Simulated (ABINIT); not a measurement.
# KF (Pm-3m): a self-consistent loop beyond G0W0, cycle by cycle, part 3 of 3

Wanted: G0W0 and self-consistent gaps of KF (Pm-3m), with the cost of the cycles.

ABINIT 10.8.3; LDA and many-body steps on it, plane waves. Known limits of the many-body steps: not at the basis limit; coarse k mesh.

So far. Step 10 (evGW, cycle 1): Against G0W0 in ABINIT (4×4×4 mesh, 40 bands, screening to 106.1 eV, Godby-Needs plasmon pole), the gap moves by +1.724 eV. Step 13 (evGW, cycle 2): Against the cycle before, the gap moves by +0.146 eV.

### Step 15. Screening, 4×4×4 mesh, 40 bands, screening to 106.1 eV

This step: RPA screening on LDA from quasiparticle energies, plane waves, norm-conserving pseudopotentials.

Contents of run.abi:

```
acell 3*1.0 Angstrom
rprim 
  3.258955000000 0.000000000000 0.000000000000
  0.000000000000 3.258955000000 0.000000000000
  0.000000000000 0.000000000000 3.258955000000
ntypat 2
znucl 19 9
natom 2
typat 1 2
xred 
  0.000000000000 0.000000000000 0.000000000000
  0.500000000000 0.500000000000 0.500000000000
pp_dirpath "pseudos"
pseudos "K.upf, F.upf"
ecut 36
ngkpt 4 4 4
nshiftk 1
shiftk 0 0 0
kptopt 1
chksymbreak 0
istwfk *1
occopt 1
irdwfk 1
optdriver 3
nband 40
ecuteps 3.9
inclvkb 2
awtr 1
symchi 1
irdqps 1
gwcalctyp 10
nqptdm 9
qptdm 
  0.2500000000 0.0000000000 0.0000000000
  0.5000000000 0.0000000000 0.0000000000
  0.2500000000 0.2500000000 0.0000000000
  0.5000000000 0.2500000000 0.0000000000
  0.5000000000 0.5000000000 0.0000000000
  0.2500000000 0.2500000000 0.2500000000
  0.5000000000 0.2500000000 0.2500000000
  0.5000000000 0.5000000000 0.2500000000
  0.5000000000 0.5000000000 0.5000000000
indata_prefix "in"
outdata_prefix "out"
tmpdata_prefix "tmp"
```

Contents of mrgscr.stdin:

```
2
merged
q0_SCR
out_SCR
1
```

Run with:

```
> OMP_NUM_THREADS=1 mpirun -n 4 abinit run.abi > log; mrgscr < mrgscr.stdin
```

Numbers of over 12 decimals in the logs are rounded to 6 here.

The program printed:

```text
.Version 10.8.3 of ABINIT. v10.8.2 released Aug 2026.

 Symmetries : space group Pm -3 m (#221); Bravais cP (primitive cubic)
[... echo of the input left out ...]
== DATASET  1 ==================================================================
-   mpi_nproc: 4, omp_nthreads: 1 (-1 if OMP is not activated)

--- !DatasetInfo
iteration_state: {dtset: 1, }
dimensions: {natom: 2, nkpt: 10, mband: 40, nsppol: 1, nspinor: 1, nspden: 1, mpw: 2469, }
cutoff_energies: {ecut:  36.0, pawecutdg:  -1.0, }
[...]
q-point number  1        q = ( 0.250000, 0.000000, 0.000000) [r.l.u.]
--------------------------------------------------------------------------------
[... chi0 elements left out ...]
  Average fulfillment of the sum rule on Im[epsilon] for q-point    2 :     76.60  [%]

--------------------------------------------------------------------------------
  q-point number  2        q = ( 0.500000, 0.000000, 0.000000) [r.l.u.]
--------------------------------------------------------------------------------
[... chi0 elements left out ...]
  Average fulfillment of the sum rule on Im[epsilon] for q-point    3 :     66.97  [%]

 [... 7 further q-points ...]
```

Elapsed: 4.8 s, on 4 MPI ranks of Arm Neoverse V2, shared host; peak memory 0.44 GiB; 19 s of CPU time.

This step gave:

```yaml
plasma_frequency: 25.25 eV
plane_waves_in_the_screening_matrix: 81
```

This screening reads the quasiparticle levels of the cycle before.

### Step 16. evGW, cycle 3

This step: evGW on LDA, plane waves, norm-conserving pseudopotentials.

Changes to run.abi since step 15:

```diff
@@ -23,12 +23,10 @@
 irdwfk 1
-optdriver 3
+optdriver 4
 nband 40
-ecuteps 3.9
-inclvkb 2
-awtr 1
-symchi 1
-irdqps 1
 gwcalctyp 10
-nqptdm 9
-qptdm 
+ecutsigx 36
+symsigma 1
+nkptgw 10
+kptgw 
+  0.0000000000 0.0000000000 0.0000000000
   0.2500000000 0.0000000000 0.0000000000
@@ -42,2 +40,17 @@
   0.5000000000 0.5000000000 0.5000000000
+bdgw 
+  1 14
+  1 14
+  1 14
+  1 14
+  1 14
+  1 14
+  1 14
+  1 14
+  1 14
+  1 14
+ecuteps 3.9
+irdscr 1
+ppmodel 1
+irdqps 1
 indata_prefix "in"
```

Run with:

```
> OMP_NUM_THREADS=1 mpirun -n 4 abinit run.abi > log
```

The program printed:

```text
.Version 10.8.3 of ABINIT. v10.8.2 released Aug 2026.

 Symmetries : space group Pm -3 m (#221); Bravais cP (primitive cubic)
[... echo of the input left out ...]
== DATASET  1 ==================================================================
-   mpi_nproc: 4, omp_nthreads: 1 (-1 if OMP is not activated)

--- !DatasetInfo
iteration_state: {dtset: 1, }
dimensions: {natom: 2, nkpt: 10, mband: 40, nsppol: 1, nspinor: 1, nspden: 1, mpw: 2469, }
cutoff_energies: {ecut:  36.0, pawecutdg:  -1.0, }
[...]
.  kptgw no:  3; Maximum DeltaE = (  -0.004   0.097) for band index:  2
[...]
.  kptgw no:  9; Maximum DeltaE = (   0.052   0.030) for band index:  2
.  kptgw no: 10; Maximum DeltaE = (  -0.033   0.122) for band index:  2

== END DATASET(S) ==============================================================
================================================================================

 -outvars: echo values of variables after computation  --------
           etotal      0.0000000000E+00
            nband          40
             nkpt          10
          spgroup         221
 [... the other variables as echoed above ...]

 Calculation completed.
```

It took 18 s on 4 MPI ranks; peak memory 0.88 GiB.

This step gave:

```
quasiparticle gap on the mesh                         : 11.84 eV
gap of the density functional on the mesh             : 5.937 eV
k of the valence top                                  : 0.5, 0.5, 0
k of the conduction bottom                            : 0, 0, 0
least direct quasiparticle gap on the computed points : 11.89 eV
```

Against the cycle before, the gap moves by +0.018 eV.

### Step 17. Screening, 4×4×4 mesh, 40 bands, screening to 106.1 eV

This step: RPA screening on LDA, plane waves, norm-conserving pseudopotentials.

Contents of run.abi:

```
acell 3*1.0 Angstrom
rprim 
  3.258955000000 0.000000000000 0.000000000000
  0.000000000000 3.258955000000 0.000000000000
  0.000000000000 0.000000000000 3.258955000000
ntypat 2
znucl 19 9
natom 2
typat 1 2
xred 
  0.000000000000 0.000000000000 0.000000000000
  0.500000000000 0.500000000000 0.500000000000
pp_dirpath "pseudos"
pseudos "K.upf, F.upf"
ecut 36
ngkpt 4 4 4
nshiftk 1
shiftk 0 0 0
kptopt 1
chksymbreak 0
istwfk *1
occopt 1
irdwfk 1
optdriver 3
nband 40
ecuteps 3.9
inclvkb 2
awtr 1
symchi 1
gwcalctyp 10
mbpt_sciss 6.677 eV
nqptdm 1
qptdm 
  0 0 0
indata_prefix "in"
outdata_prefix "out"
tmpdata_prefix "tmp"
```

The program printed:

```text
.Version 10.8.3 of ABINIT. v10.8.2 released Aug 2026.

 Symmetries : space group Pm -3 m (#221); Bravais cP (primitive cubic)
[... echo of the input left out ...]
== DATASET  1 ==================================================================
-   mpi_nproc: 4, omp_nthreads: 1 (-1 if OMP is not activated)

--- !DatasetInfo
iteration_state: {dtset: 1, }
dimensions: {natom: 2, nkpt: 10, mband: 40, nsppol: 1, nspinor: 1, nspden: 1, mpw: 2469, }
cutoff_energies: {ecut:  36.0, pawecutdg:  -1.0, }
[...]
[... chi0 elements left out ...]
 For q-point:  0.000010 0.000020 0.000030
  dielectric constant =   1.7634
  dielectric constant without local fields =   1.8862

  Average fulfillment of the sum rule on Im[epsilon] for q-point    1 :     52.54  [%]
[... wings left out ...]
== END DATASET(S) ==============================================================
================================================================================

 -outvars: echo values of variables after computation  --------
           etotal      0.0000000000E+00
            nband          40
             nkpt          10
          spgroup         221
 [... the other variables as echoed above ...]

 Calculation completed.
```

Wall time 2.4 s (4 MPI ranks); peak memory 0.12 GiB; 9.2 s of CPU time.

Numbers from this step:

```
ε∞ with local fields, on this mesh, along the program's q direction : 1.763
the same without local fields                                       : 1.886
plasma frequency                                                    : 25.25 eV
plane waves in the screening matrix                                 : 81
```

This screening uses the functional's bands under a rigid shift, the mean opening of the cycle before.

### Step 18. Screening, 4×4×4 mesh, 40 bands, screening to 106.1 eV

This step: RPA screening on LDA from quasiparticle energies, plane waves, norm-conserving pseudopotentials.

Changes to run.abi since step 17:

```diff
@@ -29,7 +29,15 @@
 symchi 1
+irdqps 1
 gwcalctyp 10
-mbpt_sciss 6.677 eV
-nqptdm 1
+nqptdm 9
 qptdm 
-  0 0 0
+  0.2500000000 0.0000000000 0.0000000000
+  0.5000000000 0.0000000000 0.0000000000
+  0.2500000000 0.2500000000 0.0000000000
+  0.5000000000 0.2500000000 0.0000000000
+  0.5000000000 0.5000000000 0.0000000000
+  0.2500000000 0.2500000000 0.2500000000
+  0.5000000000 0.2500000000 0.2500000000
+  0.5000000000 0.5000000000 0.2500000000
+  0.5000000000 0.5000000000 0.5000000000
 indata_prefix "in"
```

mrgscr.stdin is that of step 15.

Run with:

```
> OMP_NUM_THREADS=1 mpirun -n 4 abinit run.abi > log; mrgscr < mrgscr.stdin
```

The program printed:

```text
.Version 10.8.3 of ABINIT. v10.8.2 released Aug 2026.

 Symmetries : space group Pm -3 m (#221); Bravais cP (primitive cubic)
[... echo of the input left out ...]
== DATASET  1 ==================================================================
-   mpi_nproc: 4, omp_nthreads: 1 (-1 if OMP is not activated)

--- !DatasetInfo
iteration_state: {dtset: 1, }
dimensions: {natom: 2, nkpt: 10, mband: 40, nsppol: 1, nspinor: 1, nspden: 1, mpw: 2469, }
cutoff_energies: {ecut:  36.0, pawecutdg:  -1.0, }
[...]
q-point number  1        q = ( 0.250000, 0.000000, 0.000000) [r.l.u.]
--------------------------------------------------------------------------------
[... chi0 elements left out ...]
  Average fulfillment of the sum rule on Im[epsilon] for q-point    2 :     76.63  [%]

--------------------------------------------------------------------------------
  q-point number  2        q = ( 0.500000, 0.000000, 0.000000) [r.l.u.]
--------------------------------------------------------------------------------
[... chi0 elements left out ...]
  Average fulfillment of the sum rule on Im[epsilon] for q-point    3 :     67.00  [%]

 [... 7 further q-points ...]
```

Elapsed: 4.8 s, on 4 MPI ranks; peak memory 0.44 GiB; 19 s of CPU time.

Numbers from this step:

```
plasma frequency                    : 25.25 eV
plane waves in the screening matrix : 81
```

This screening reads the quasiparticle levels of the cycle before.

### Step 19. evGW, cycle 4

This step: evGW on LDA, plane waves, norm-conserving pseudopotentials.

Changes to run.abi since step 18:

```diff
@@ -23,12 +23,10 @@
 irdwfk 1
-optdriver 3
+optdriver 4
 nband 40
-ecuteps 3.9
-inclvkb 2
-awtr 1
-symchi 1
-irdqps 1
 gwcalctyp 10
-nqptdm 9
-qptdm 
+ecutsigx 36
+symsigma 1
+nkptgw 10
+kptgw 
+  0.0000000000 0.0000000000 0.0000000000
   0.2500000000 0.0000000000 0.0000000000
@@ -42,2 +40,17 @@
   0.5000000000 0.5000000000 0.5000000000
+bdgw 
+  1 14
+  1 14
+  1 14
+  1 14
+  1 14
+  1 14
+  1 14
+  1 14
+  1 14
+  1 14
+ecuteps 3.9
+irdscr 1
+ppmodel 1
+irdqps 1
 indata_prefix "in"
```

Run with:

```
> OMP_NUM_THREADS=1 mpirun -n 4 abinit run.abi > log
```

The program printed:

```text
.Version 10.8.3 of ABINIT. v10.8.2 released Aug 2026.

 Symmetries : space group Pm -3 m (#221); Bravais cP (primitive cubic)
[... echo of the input left out ...]
== DATASET  1 ==================================================================
-   mpi_nproc: 4, omp_nthreads: 1 (-1 if OMP is not activated)

--- !DatasetInfo
iteration_state: {dtset: 1, }
dimensions: {natom: 2, nkpt: 10, mband: 40, nsppol: 1, nspinor: 1, nspden: 1, mpw: 2469, }
cutoff_energies: {ecut:  36.0, pawecutdg:  -1.0, }
[...]
.  kptgw no:  3; Maximum DeltaE = (  -0.002   0.078) for band index:  2
[...]
.  kptgw no:  9; Maximum DeltaE = (  -0.082   0.042) for band index:  2
.  kptgw no: 10; Maximum DeltaE = (  -0.005   0.116) for band index:  2

== END DATASET(S) ==============================================================
================================================================================

 -outvars: echo values of variables after computation  --------
           etotal      0.0000000000E+00
            nband          40
             nkpt          10
          spgroup         221
 [... the other variables as echoed above ...]

 Calculation completed.
```

Wall time 18 s (4 MPI ranks); peak memory 0.88 GiB; 71 s of CPU time.

This step gave:

```
quasiparticle gap on the mesh                         : 11.85 eV
gap of the density functional on the mesh             : 5.937 eV
k of the valence top                                  : 0.5, 0.5, 0
k of the conduction bottom                            : 0, 0, 0
least direct quasiparticle gap on the computed points : 11.90 eV
```

Against the cycle before, the gap moves by +0.003 eV.

### Step 20. The runs together

Times are wall times on 4 MPI ranks of Arm Neoverse V2, shared host, good to a factor of about two. A run's time includes the screening step that it read.

| run | mesh | bands | screening cutoff (eV) | DFT gap (eV) | gap on the mesh (eV) | direct (eV) | ε∞ used | time |
| --- | --- | --- | --- | --- | --- | --- | --- | --- |
| G0W0 | 4×4×4 | 40 | 106.1 | 5.937 | 9.954 | 10.014 | 2.10 | 8.2 s |
| evGW0, cycle 1 | 4×4×4 | 40 | 106.1 | 5.937 | 10.695 | 10.755 | 2.10 | 23 s |
| evGW0, cycle 2 | 4×4×4 | 40 | 106.1 | 5.937 | 10.602 | 10.660 | 2.10 | 23 s |
| evGW0, cycle 3 | 4×4×4 | 40 | 106.1 | 5.937 | 10.597 | 10.655 | 2.10 | 23 s |
| evGW, cycle 1 | 4×4×4 | 40 | 106.1 | 5.937 | 11.678 | 11.730 | 1.81 | 25 s |
| evGW, cycle 2 | 4×4×4 | 40 | 106.1 | 5.937 | 11.824 | 11.876 | 1.77 | 25 s |
| evGW, cycle 3 | 4×4×4 | 40 | 106.1 | 5.937 | 11.842 | 11.894 | 1.76 | 25 s |
| evGW, cycle 4 | 4×4×4 | 40 | 106.1 | 5.937 | 11.845 | 11.897 | 1.76 | 25 s |

### Step 21. Outcome

| Property | Result |
| --- | --- |
| G0W0 | 9.954 eV |
| evGW0, cycle 1 | 10.695 eV |
| evGW0, cycle 2 | 10.602 eV |
| evGW0, cycle 3 | 10.597 eV |
| evGW, cycle 1 | 11.678 eV |
| evGW, cycle 2 | 11.824 eV |
| evGW, cycle 3 | 11.842 eV |
| evGW, cycle 4 | 11.845 eV |
| known limits | not at the basis limit; coarse k mesh |

What this shows: Only the bands that the input lists are updated; the others, empty or deep, keep the functional's energies or take a rigid shift. The evGW loop starts from the last levels of evGW0, so its cycles and time come on top of those. evGW0 ends at 10.60 eV, +0.64 eV from G0W0, after 3 cycles that took 53 s beside the first screening; the last moved the gap by 0.005 eV. evGW ends at 11.85 eV, +1.89 eV from G0W0, after 4 cycles that took 100 s beside the first screening; the last moved the gap by 0.003 eV. The first cycle of evGW0 takes the full correction, without the factor Z, so it overshoots the one-shot value. Bands and cutoff are finite, so the gap is not at the basis limit. The miss can reach some tenths of an eV and take either sign; the mesh is an error of its own. The 4×4×4 mesh is coarse for this cell, which bears on the long-range parts of exchange and screening. In the updated screening the q = 0 part is built from Kohn-Sham bands under a rigid shift, the other q from the quasiparticle levels.

[Paths, hosts, dates, memory and timing lines, banners, echoed tables and standing remarks are left out of the program output.]

[Logs are printed without paths, hosts, clocks, repeated set-up lines and the standing remarks that a program may print on its own settings, such as how far it seeks lower states.]

[Runs of the session that timed out or met a known fault of the program may be left out.]

[Hosts, paths, dates, database ids (printed as entryN), source tags and the programs' standing remarks are cut or masked in the printed files.]

[G0W0 gaps are taken among the corrected bands and points alone; a level outside them can change the order at an edge.]

[Where the unnamed code stands beside ABINIT at settings called matched, ABINIT's density can come from a denser mesh and the files from another edition; pairs whose starting gaps differed by over 0.03 eV were left out, so agreement reads better than it is.]
